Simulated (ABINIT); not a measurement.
# Cs (Im-3m): phonons and their coupling to the electrons, part 3 of 5

Aim: phonons of metallic Cs (Im-3m) and how strongly they couple to the electrons.

ABINIT 10.8.3; DFT LDA, scalar-relativistic, plane waves, PseudoDojo norm-conserving pseudopotentials.

So far. Step 3 (Relaxing the cell and atoms): The volume changes by -14.0 % in this run and stands -14.0 % from the first cell. The relaxed cell has a = 5.769 Å (conventional setting).

### Step 6. Phonons on a q mesh

Linear response treats each wavevector of the 4×4×4 mesh in the unit cell; the first-order potentials are kept for the electron-phonon matrix elements.

dfpt_q.abi reads:

```
ndtset 7

# wavevectors
qpt1 0.25 0.0 0.0
qpt2 0.5 0.0 0.0
qpt3 0.25 0.25 0.0
qpt4 0.25 0.25 0.25
qpt5 -0.25 0.25 0.25
qpt6 0.5 0.5 0.25
qpt7 0.5 0.5 0.5

# displacements
getwfk_filepath "gso_WFK"
getwfq_filepath "gso_WFK"
kptopt 3
nqpt 1
rfphon 1
rfatpol 1 1
rfdir 1 1 1
tolvrs 1.0d-10
prtwf 0
prtpot 1

# basis, mesh and filling
ecut 18.0
ngkpt 8 8 8
nshiftk 1
shiftk 0.0 0.0 0.0
istwfk *1
occopt 7
tsmear 0.01
nband 10
nstep 100
diemac 1000000.0
prtebands 0
prtgsr 0

# cell and atoms
acell 9.440841306 9.440841306 9.440841306
rprim 
    -0.5773502692 0.5773502692 0.5773502692
    0.5773502692 -0.5773502692 0.5773502692
    0.5773502692 0.5773502692 -0.5773502692
ntypat 1
znucl 55
natom 1
typat 1
xred 
    0.0 0.0 0.0
pp_dirpath "./pseudo"
pseudos "Cs.upf"
```

The run is started by

```console
$ OMP_NUM_THREADS=1 mpirun -n 4 abinit dfpt_q.abi > dfpt_q.log
```

Numbers of over 12 decimals in the logs are rounded to 6 here.

dfpt_q.abo, the main output file:

```text
[banners, grids, parts of the stress and lines that vanish by symmetry left out]
- input  file    -> dfpt_q.abi
- output file    -> dfpt_q.abo
- root for input  files -> dfpt_qi
[...]
DATASET    1 : space group Im -3 m (#229); Bravais cI (body-center cubic)
[...]
nfft =       64000          nkpt =         512
[...]
DATASET    2 : space group Im -3 m (#229); Bravais cI (body-center cubic)
[...]
nfft =       64000          nkpt =         512
[...]
DATASET    3 : space group Im -3 m (#229); Bravais cI (body-center cubic)
[...]
nfft =       64000          nkpt =         512
[...]
DATASET    4 : space group Im -3 m (#229); Bravais cI (body-center cubic)
[...]
nfft =       64000          nkpt =         512
[...]
DATASET    5 : space group Im -3 m (#229); Bravais cI (body-center cubic)
[...]
nfft =       64000          nkpt =         512
[...]
DATASET    6 : space group Im -3 m (#229); Bravais cI (body-center cubic)
[...]
nfft =       64000          nkpt =         512
[...]
DATASET    7 : space group Im -3 m (#229); Bravais cI (body-center cubic)
[...]
nfft =       64000          nkpt =         512
[...]
== DATASET  1 ==================================================================
[...]
cutoff_energies: {ecut:  18.0, pawecutdg:  -1.0, }
[...]
Perturbation : displacement of atom   1   along direction   1
[...]
-ETOT  1   1.782859     -9.520E+02 3.752E+00 2.865E+04
 ETOT  2  0.416306     -1.367E+00 2.785E-02 4.478E+03
 ETOT  3  0.265173     -1.511E-01 1.008E-03 4.014E+01
 ETOT  4  0.263508     -1.665E-03 1.311E-05 9.287E-01
 ETOT  5  0.263414     -9.354E-05 3.985E-06 2.125E-01
[...]
At SCF step   14       vres2   =  5.35E-11 < tolvrs=  1.00E-10 =>converged.
[...]
Perturbation : displacement of atom   1   along direction   2
[...]
-ETOT  1  0.637514     -8.669E+02 3.742E+00 1.061E+01
[...]
At SCF step   11       vres2   =  2.36E-11 < tolvrs=  1.00E-10 =>converged.
[...]
Phonon wavevector (reduced coordinates) :  0.25000  0.00000  0.00000
 Phonon energies in Hartree :
[...]
Phonon frequencies in cm-1    :
-  5.915537E+00  1.679679E+01  2.720934E+01
[...]
== DATASET  2 ==================================================================
[...]
cutoff_energies: {ecut:  18.0, pawecutdg:  -1.0, }
[...]
Perturbation : displacement of atom   1   along direction   1
[...]
-ETOT  1   1.258925     -9.488E+02 3.754E+00 7.080E+02
[...]
At SCF step   12       vres2   =  1.34E-11 < tolvrs=  1.00E-10 =>converged.
[...]
Perturbation : displacement of atom   1   along direction   2
[...]
-ETOT  1  0.687590     -8.705E+02 3.740E+00 1.093E+01
[...]
At SCF step   12       vres2   =  3.09E-11 < tolvrs=  1.00E-10 =>converged.
[...]
Phonon wavevector (reduced coordinates) :  0.50000  0.00000  0.00000
 Phonon energies in Hartree :
[...]
Phonon frequencies in cm-1    :
-  8.057560E+00  2.370338E+01  4.104161E+01
[...]
== DATASET  3 ==================================================================
[...]
cutoff_energies: {ecut:  18.0, pawecutdg:  -1.0, }
[...]
Perturbation : displacement of atom   1   along direction   1
[...]
-ETOT  1  0.965484     -9.067E+02 3.749E+00 3.897E+02
[...]
Perturbation : displacement of atom   1   along direction   3
[...]
-ETOT  1  0.695547     -8.706E+02 3.740E+00 2.419E+01
[...]
Phonon wavevector (reduced coordinates) :  0.25000  0.25000  0.00000
 Phonon energies in Hartree :
[...]
Phonon frequencies in cm-1    :
-  1.473519E+01  2.755005E+01  3.670701E+01
[...]
== DATASET  4 ==================================================================
[...]
cutoff_energies: {ecut:  18.0, pawecutdg:  -1.0, }
[...]
Perturbation : displacement of atom   1   along direction   1
[...]
-ETOT  1  0.963206     -9.097E+02 3.743E+00 3.838E+01
[...]
Phonon wavevector (reduced coordinates) :  0.25000  0.25000  0.25000
 Phonon energies in Hartree :
[...]
Phonon frequencies in cm-1    :
-  3.006619E+01  3.006619E+01  3.006619E+01
[...]
== DATASET  5 ==================================================================
[...]
cutoff_energies: {ecut:  18.0, pawecutdg:  -1.0, }
[...]
Perturbation : displacement of atom   1   along direction   1
[...]
-ETOT  1   1.002087     -9.096E+02 3.747E+00 2.086E+03
[...]
Phonon wavevector (reduced coordinates) : -0.25000  0.25000  0.25000
 Phonon energies in Hartree :
[...]
Phonon frequencies in cm-1    :
-  2.470892E+01  2.470892E+01  2.780770E+01
[...]
== DATASET  6 ==================================================================
[...]
cutoff_energies: {ecut:  18.0, pawecutdg:  -1.0, }
[...]
Perturbation : displacement of atom   1   along direction   1
[...]
-ETOT  1   1.203031     -9.269E+02 3.749E+00 1.478E+02
[...]
Perturbation : displacement of atom   1   along direction   3
[...]
-ETOT  1  0.932298     -8.923E+02 3.745E+00 9.302E+00
[...]
At SCF step   13       vres2   =  7.16E-12 < tolvrs=  1.00E-10 =>converged.
[...]
Phonon wavevector (reduced coordinates) :  0.50000  0.50000  0.25000
 Phonon energies in Hartree :
[...]
Phonon frequencies in cm-1    :
-  2.539703E+01  3.071213E+01  3.852574E+01
[...]
== DATASET  7 ==================================================================
[...]
cutoff_energies: {ecut:  18.0, pawecutdg:  -1.0, }
[...]
Perturbation : displacement of atom   1   along direction   1
[...]
-ETOT  1   1.211011     -9.094E+02 3.744E+00 1.072E+01
[...]
ETOT  9  0.597063     -1.158E-10 1.822E-12 2.208E-08
 ETOT 10  0.597063     -1.364E-12 1.530E-13 8.355E-11
 At SCF step   10       vres2   =  8.35E-11 < tolvrs=  1.00E-10 =>converged.
[...]
Phonon wavevector (reduced coordinates) :  0.50000  0.50000  0.50000
 Phonon energies in Hartree :
[...]
Phonon frequencies in cm-1    :
-  3.649487E+01  3.649487E+01  3.649487E+01
[...]
fcart7     0.0000000000E+00  0.0000000000E+00  0.0000000000E+00
       
================================================================================
```

It took 19 min on 4 MPI ranks of Arm Neoverse V1, shared host.

This step gave:

* lowest mode on the q mesh (acoustic ones at the zone centre apart): 5.92 cm⁻¹

Frequencies (cm⁻¹) before the sum rule at the irreducible wavevectors but Γ, which is solved apart; negative means imaginary. Frequencies by wavevector:

| q (fractions) | star | mode 1 | mode 2 | mode 3 |
| --- | --- | --- | --- | --- |
| 0.25 0 0 | 12 | 5.92 | 16.8 | 27.21 |
| 0.5 0 0 | 6 | 8.06 | 23.7 | 41.04 |
| 0.25 0.25 0 | 24 | 14.74 | 27.55 | 36.71 |
| 0.25 0.25 0.25 | 2 | 30.07 | 30.07 | 30.07 |
| -0.25 0.25 0.25 | 6 | 24.71 | 24.71 | 27.81 |
| 0.5 0.5 0.25 | 12 | 25.4 | 30.71 | 38.53 |
| 0.5 0.5 0.5 | 1 | 36.49 | 36.49 | 36.49 |

### Step 7. Dispersion

anaddb transforms the dynamical matrices to force constants and back along the path; points of the mesh come back as solved, but for the sum rule and, in polar crystals, the LO-TO term at Γ; the rest is interpolation.

anaddb.abi reads:

```
ddb_filepath "all_DDB"
output_file "anaddb.abo"
outdata_prefix "anaddb"
ifcflag 1
ngqpt 4 4 4
nqshft 1
q1shft 0.0 0.0 0.0
asr 1
chneut 0
dipdip 0
dipquad 0
quadquad 0
enunit 0
eivec 0
nph1l 62
qph1l 
    0.0 0.0 0.0 1.0
    0.05 -0.05 0.05 1.0
    0.1 -0.1 0.1 1.0
    0.15 -0.15 0.15 1.0
    0.2 -0.2 0.2 1.0
    0.25 -0.25 0.25 1.0
    0.3 -0.3 0.3 1.0
    0.35 -0.35 0.35 1.0
    0.4 -0.4 0.4 1.0
    0.45 -0.45 0.45 1.0
    0.5 -0.5 0.5 1.0
    0.45 -0.45 0.5 1.0
    0.4 -0.4 0.5 1.0
    0.35 -0.35 0.5 1.0
    0.3 -0.3 0.5 1.0
    0.25 -0.25 0.5 1.0
    0.2 -0.2 0.5 1.0
    0.15 -0.15 0.5 1.0
    0.1 -0.1 0.5 1.0
    0.05 -0.05 0.5 1.0
    0.0 0.0 0.5 1.0
    0.0 0.0 0.45 1.0
    0.0 0.0 0.4 1.0
    0.0 0.0 0.35 1.0
    0.0 0.0 0.3 1.0
    0.0 0.0 0.25 1.0
    0.0 0.0 0.2 1.0
    0.0 0.0 0.15 1.0
    0.0 0.0 0.1 1.0
    0.0 0.0 0.05 1.0
    0.0 0.0 0.0 1.0
    0.025 0.025 0.025 1.0
    0.05 0.05 0.05 1.0
    0.075 0.075 0.075 1.0
    0.1 0.1 0.1 1.0
    0.125 0.125 0.125 1.0
    0.15 0.15 0.15 1.0
    0.175 0.175 0.175 1.0
    0.2 0.2 0.2 1.0
    0.225 0.225 0.225 1.0
    0.25 0.25 0.25 1.0
    0.275 0.175 0.275 1.0
    0.3 0.1 0.3 1.0
    0.325 0.025 0.325 1.0
    0.35 -0.05 0.35 1.0
    0.375 -0.125 0.375 1.0
    0.4 -0.2 0.4 1.0
    0.425 -0.275 0.425 1.0
    0.45 -0.35 0.45 1.0
    0.475 -0.425 0.475 1.0
    0.5 -0.5 0.5 1.0
    0.25 0.25 0.25 1.0
    0.225 0.225 0.275 1.0
    0.2 0.2 0.3 1.0
    0.175 0.175 0.325 1.0
    0.15 0.15 0.35 1.0
    0.125 0.125 0.375 1.0
    0.1 0.1 0.4 1.0
    0.075 0.075 0.425 1.0
    0.05 0.05 0.45 1.0
    0.025 0.025 0.475 1.0
    0.0 0.0 0.5 1.0
```

mrgddb.in reads:

```
all_DDB
merged
8
dfpt_gammao_DDB
dfpt_qo_DS1_DDB
dfpt_qo_DS2_DDB
dfpt_qo_DS3_DDB
dfpt_qo_DS4_DDB
dfpt_qo_DS5_DDB
dfpt_qo_DS6_DDB
dfpt_qo_DS7_DDB
```

The run is started by

```console
$ mrgddb < mrgddb.in > mrgddb.log
$ OMP_NUM_THREADS=1 anaddb anaddb.abi > anaddb.log
```

anaddb.abo, the main output file:

```text
[banners, grids, parts of the stress and lines that vanish by symmetry left out]
-outvars_anaddb: echo values of input variables ----------------------

 Flags :
[...]
Phonon wavevector (reduced coordinates) :  0.00000  0.00000  0.00000
 Phonon energies in Hartree :
[...]
Phonon frequencies in cm-1    :
-  0.000000E+00  0.000000E+00  0.000000E+00
[...]
Phonon wavevector (reduced coordinates) :  0.05000 -0.05000  0.05000
 Phonon energies in Hartree :
[...]
Phonon frequencies in cm-1    :
-  5.260721E+00  5.260721E+00  6.254649E+00
[...]
Phonon wavevector (reduced coordinates) :  0.10000 -0.10000  0.10000
 Phonon energies in Hartree :
[...]
Phonon frequencies in cm-1    :
-  1.045378E+01  1.045378E+01  1.238802E+01
[...]
Phonon wavevector (reduced coordinates) :  0.15000 -0.15000  0.15000
 Phonon energies in Hartree :
[...]
Phonon frequencies in cm-1    :
-  1.549829E+01  1.549829E+01  1.820255E+01
  Phonon wavevector (reduced coordinates) :  0.20000 -0.20000  0.20000
 Phonon energies in Hartree :
[...]
Phonon frequencies in cm-1    :
-  2.029389E+01  2.029389E+01  2.342999E+01
  Phonon wavevector (reduced coordinates) :  0.25000 -0.25000  0.25000
 Phonon energies in Hartree :
[...]
Phonon frequencies in cm-1    :
-  2.472179E+01  2.472179E+01  2.781913E+01
  Phonon wavevector (reduced coordinates) :  0.30000 -0.30000  0.30000
 Phonon energies in Hartree :
[...]
Phonon frequencies in cm-1    :
-  2.864839E+01  2.864839E+01  3.123412E+01
  Phonon wavevector (reduced coordinates) :  0.35000 -0.35000  0.35000
 Phonon energies in Hartree :
[...]
Phonon frequencies in cm-1    :
-  3.192903E+01  3.192903E+01  3.368954E+01
  Phonon wavevector (reduced coordinates) :  0.40000 -0.40000  0.40000
 Phonon energies in Hartree :
[...]
Phonon frequencies in cm-1    :
-  3.441548E+01  3.441548E+01  3.530332E+01
  Phonon wavevector (reduced coordinates) :  0.45000 -0.45000  0.45000
 Phonon energies in Hartree :
[...]
Phonon frequencies in cm-1    :
-  3.597267E+01  3.597267E+01  3.621098E+01
  Phonon wavevector (reduced coordinates) :  0.50000 -0.50000  0.50000
 Phonon energies in Hartree :
[...]
Phonon frequencies in cm-1    :
-  3.650358E+01  3.650358E+01  3.650358E+01
  Phonon wavevector (reduced coordinates) :  0.45000 -0.45000  0.50000
 Phonon energies in Hartree :
[...]
Phonon frequencies in cm-1    :
-  3.600635E+01  3.623806E+01  3.659104E+01
  Phonon wavevector (reduced coordinates) :  0.40000 -0.40000  0.50000
 Phonon energies in Hartree :
[...]
Phonon frequencies in cm-1    :
-  3.454320E+01  3.545906E+01  3.685193E+01
  Phonon wavevector (reduced coordinates) :  0.35000 -0.35000  0.50000
 Phonon energies in Hartree :
[...]
Phonon frequencies in cm-1    :
-  3.219699E+01  3.421846E+01  3.727906E+01
[...]
Phonon wavevector (reduced coordinates) :  0.17500  0.17500  0.32500
 Phonon energies in Hartree :
[...]
Phonon frequencies in cm-1    :
-  2.298923E+01  2.886721E+01  3.559062E+01
  Phonon wavevector (reduced coordinates) :  0.15000  0.15000  0.35000
 Phonon energies in Hartree :
[...]
Phonon frequencies in cm-1    :
-  2.038649E+01  2.802375E+01  3.702262E+01
  Phonon wavevector (reduced coordinates) :  0.12500  0.12500  0.37500
 Phonon energies in Hartree :
[...]
Phonon frequencies in cm-1    :
-  1.773264E+01  2.706206E+01  3.824261E+01
  Phonon wavevector (reduced coordinates) :  0.10000  0.10000  0.40000
 Phonon energies in Hartree :
[...]
Phonon frequencies in cm-1    :
-  1.509446E+01  2.606929E+01  3.924702E+01
  Phonon wavevector (reduced coordinates) :  0.07500  0.07500  0.42500
 Phonon energies in Hartree :
[...]
Phonon frequencies in cm-1    :
-  1.257504E+01  2.514398E+01  4.003265E+01
  Phonon wavevector (reduced coordinates) :  0.05000  0.05000  0.45000
 Phonon energies in Hartree :
[...]
Phonon frequencies in cm-1    :
-  1.034913E+01  2.438737E+01  4.059649E+01
  Phonon wavevector (reduced coordinates) :  0.02500  0.02500  0.47500
 Phonon energies in Hartree :
[...]
Phonon frequencies in cm-1    :
-  8.718117E+00  2.389026E+01  4.093598E+01
  Phonon wavevector (reduced coordinates) :  0.00000  0.00000  0.50000
 Phonon energies in Hartree :
[...]
Phonon frequencies in cm-1    :
-  8.096919E+00  2.371679E+01  4.104936E+01
-
```

Wall time 0.56 s (1 thread).

This step gave:

| Property | Result |
| --- | --- |
| lowest frequency on the path | 0 cm⁻¹ |

Anaddb. Phonon branches along the path, in cm⁻¹:

| point | branch 1 | branch 2 | branch 3 |
| --- | --- | --- | --- |
| Γ | 0 | 0 | 0 |
| halfway | 25 | 25 | 28 |
| H | 36 | 36 | 36 |
| halfway | 25 | 31 | 38 |
| N | 8 | 24 | 41 |
| halfway | 6 | 17 | 27 |
| Γ | 0 | 0 | 0 |
| halfway | 16 | 16 | 31 |
| P | 30 | 30 | 30 |
| halfway | 19 | 36 | 36 |
| H | 36 | 36 | 36 |
| jump to P | 30 | 30 | 30 |
| halfway | 18 | 27 | 38 |
| N | 8 | 24 | 41 |

The phonon branches as a text plot (rows in cm⁻¹):

```
     40 |                 *****                                **
     38 |               **     *                              *
     37 |          *****                     *        *****  *
     35 |         *   **        *           * *    ***   *  *
     33 |        *      *                      *  *     *
     32 |       **     *                   *     *         *
     30 |               **                      *          *
     28 |     ***         *                    *       *   ***
     26 |                        *        *                   *
     25 |     **         * **                 *  *             *
     23 |    *               ***                      *     *   *
     21 |                 *     * *      *   *
     20 |    *                              *     *  *       *
     18 |   *
     16 |   *                    * *       *       **
     15 |                         *     *                     *
     13 |  *               *              *
     11 |  *                       **                          *
      9 |                   *            *                      *
      8 |                    ****   *  *
      6 | *                      *   *  *
      4 |                         ** *
      3 |                           *  *
      1 |*                           **
         Γ           H       N        Γ         P        H|P    N
```

All branches are real along the path.

### Step 8. Sums over the zone

Sums over the zone need many more wavevectors than were solved, so the interpolation is sampled on a dense mesh.

anaddb.abi reads:

```
ddb_filepath "all_DDB"
output_file "anaddb.abo"
outdata_prefix "anaddb"
ifcflag 1
ngqpt 4 4 4
nqshft 1
q1shft 0.0 0.0 0.0
asr 1
chneut 0
dipdip 0
dipquad 0
quadquad 0
prtdos 2
ng2qpt 11 11 11
dosdeltae 4.5563e-06
ntemper 11
temperinc 100.0
tempermin 0.0
```

The run is started by

```console
$ OMP_NUM_THREADS=1 anaddb anaddb.abi > anaddb.log
```

anaddb.abo, the main output file:

```text
[banners, grids, parts of the stress and lines that vanish by symmetry left out]
-outvars_anaddb: echo values of input variables ----------------------

 Flags :
     ifcflag         1
 Miscellaneous information :
         asr         1
      chneut         0
 Interatomic Force Constants Inputs :
      dipdip         0
     dipquad         0
    quadquad         0
      ifcana         0
      ifcout         0
 Description of grid 1 :
        brav         1
       ngqpt         4         4         4
      nqshft         1
      q1shft
                     0.00000000E+00  0.00000000E+00  0.00000000E+00
 Phonon DOS information :
   dosdeltae  4.55630000E-06
    dossmear  4.55633525E-06
 Description of grid 2 (Fourier interp. or BZ sampling):
      ng2qpt        11        11        11
      ngrids         4
      q2shft         0.00000000E+00  0.00000000E+00  0.00000000E+00

================================================================================

 read the DDB information and perform some checks

  ==== Info on the Cryst% object ====
 Real(R)+Recip(G) space primitive vectors, cartesian coordinates (Bohr,Bohr^-1):
 R(1)= -5.4506723  5.4506723  5.4506723  G(1)=  0.0000000  0.0917318  0.0917318
 R(2)=  5.4506723 -5.4506723  5.4506723  G(2)=  0.0917318  0.0000000  0.0917318
 R(3)=  5.4506723  5.4506723 -5.4506723  G(3)=  0.0917318  0.0917318  0.0000000
 Unit cell volume ucvol=  6.4775415E+02 bohr^3
 Angles (23,13,12)=  1.09471221E+02  1.09471221E+02  1.09471221E+02 degrees
 Time-reversal symmetry is present
 Reduced atomic positions [iatom, xred, symbol]:
    1)    0.0000000  0.0000000  0.0000000  Cs

 DDB file with 8 blocks has been read.

================================================================================

 Calculation of the interatomic forces

       Homogeneous q point set in the B.Z.
 Grid q points  :       64
  1)   0.00000000E+00  0.00000000E+00  0.00000000E+00
  2)   2.50000000E-01  0.00000000E+00  0.00000000E+00
  3)   5.00000000E-01  0.00000000E+00  0.00000000E+00
  4)  -2.50000000E-01  0.00000000E+00  0.00000000E+00
  5)   0.00000000E+00  2.50000000E-01  0.00000000E+00
  6)   2.50000000E-01  2.50000000E-01  0.00000000E+00
  7)   5.00000000E-01  2.50000000E-01  0.00000000E+00
  8)  -2.50000000E-01  2.50000000E-01  0.00000000E+00
  9)   0.00000000E+00  5.00000000E-01  0.00000000E+00
 10)   2.50000000E-01  5.00000000E-01  0.00000000E+00
 11)   5.00000000E-01  5.00000000E-01  0.00000000E+00
 12)  -2.50000000E-01  5.00000000E-01  0.00000000E+00
 13)   0.00000000E+00 -2.50000000E-01  0.00000000E+00
 14)   2.50000000E-01 -2.50000000E-01  0.00000000E+00
[...]
58)   2.50000000E-01  5.00000000E-01 -2.50000000E-01
 59)   5.00000000E-01  5.00000000E-01 -2.50000000E-01
 60)  -2.50000000E-01  5.00000000E-01 -2.50000000E-01
 61)   0.00000000E+00 -2.50000000E-01 -2.50000000E-01
 62)   2.50000000E-01 -2.50000000E-01 -2.50000000E-01
 63)   5.00000000E-01 -2.50000000E-01 -2.50000000E-01
 64)  -2.50000000E-01 -2.50000000E-01 -2.50000000E-01

 The interatomic forces have been obtained

================================================================================

 Calculation of phonon density of states

 Average speed of sound partial sums:     0.3936677216E-03 (at units)
-                                   =           0.8612 [km/s]

 Debye frequency from partial sums:     0.1773413708E-03 (Ha)
-                                 =     0.1166850166E+01 (THz)
-Debye temperature from partial sums:     0.5599997575E+02 (K)

 Average speed of sound:     0.2678146836E-03 (at units)
-                      =           0.5859 [km/s]

 Debye frequency from DOS:     0.1206464754E-03 (Ha)
-                        =     0.7938156744E+00 (THz)
-Debye temperature from DOS:     0.3809714377E+02 (K)

-
```

It took 0.52 s on 1 thread.

This step gave:

* share of modes beyond 3i cm⁻¹ on the dense interpolated mesh: 0
* zero-point energy per atom: 4.73 meV
* heat capacity at 300 K: 24.91 J/(mol atoms K)
* vibrational entropy at 300 K: 79.54 J/(mol atoms K)

The phonon density of states has structure finer than the step of the table below, so its rows give means over 2.5 cm⁻¹, whole bins alone (the curve runs from -30 to 71 cm⁻¹). Peaks (cm⁻¹: height): 16.00: 0.107, 37.00: 0.271.

Tetrahedra. Phonon density of states against wavenumber; means over each step:

wavenumber (cm⁻¹), phonon density of states (1/cm⁻¹/cell) and a bar:
```
     -2.5      0.000 
      0.0      0.000 
      2.5      0.002 
      5.0      0.007 #
      7.5      0.023 ####
     10.0      0.057 ##########
     12.5      0.077 #############
     15.0      0.096 #################
     17.5      0.086 ###############
     20.0      0.076 #############
     22.5      0.087 ###############
     25.0      0.104 ##################
     27.5      0.101 #################
     30.0      0.091 ################
     32.5      0.081 ##############
     35.0      0.104 ##################
     37.5      0.173 ##############################
     40.0      0.043 ########
     42.5      0.000
```

Harmonic thermodynamic functions per atom, summed over the density of states scaled to three modes an atom; melting is ignored. Thermodynamic functions:

| T (K) | F_vib (meV/atom) | S (J/mol-atom/K) | C_V (J/mol-atom/K) |
| --- | --- | --- | --- |
| 0 | 4.73 | 0 | 0 |
| 50 | -4.8 | 35.45 | 23.73 |
| 100 | -28 | 52.27 | 24.63 |
| 200 | -92.08 | 69.44 | 24.86 |
| 300 | -169.6 | 79.54 | 24.91 |
| 400 | -256 | 86.7 | 24.92 |
| 500 | -348.8 | 92.27 | 24.93 |
| 600 | -446.9 | 96.81 | 24.93 |
| 700 | -549.3 | 100.7 | 24.94 |
| 800 | -655.3 | 104 | 24.94 |
| 900 | -764.7 | 106.9 | 24.94 |
| 1000 | -876.9 | 109.6 | 24.94 |

At 300 K the heat capacity has reached 100 % of the Dulong-Petit value.

[end of part 3 of 5]

[Host names and launcher messages were left out of these logs when they were recorded.]

[Logs are printed without paths, hosts, clocks, repeated set-up lines and the standing remarks that a program may print on its own settings, such as how far it seeks lower states.]

[Hosts, paths, dates, database ids (printed as entryN), source tags and the programs' standing remarks are cut or masked in the printed files.]
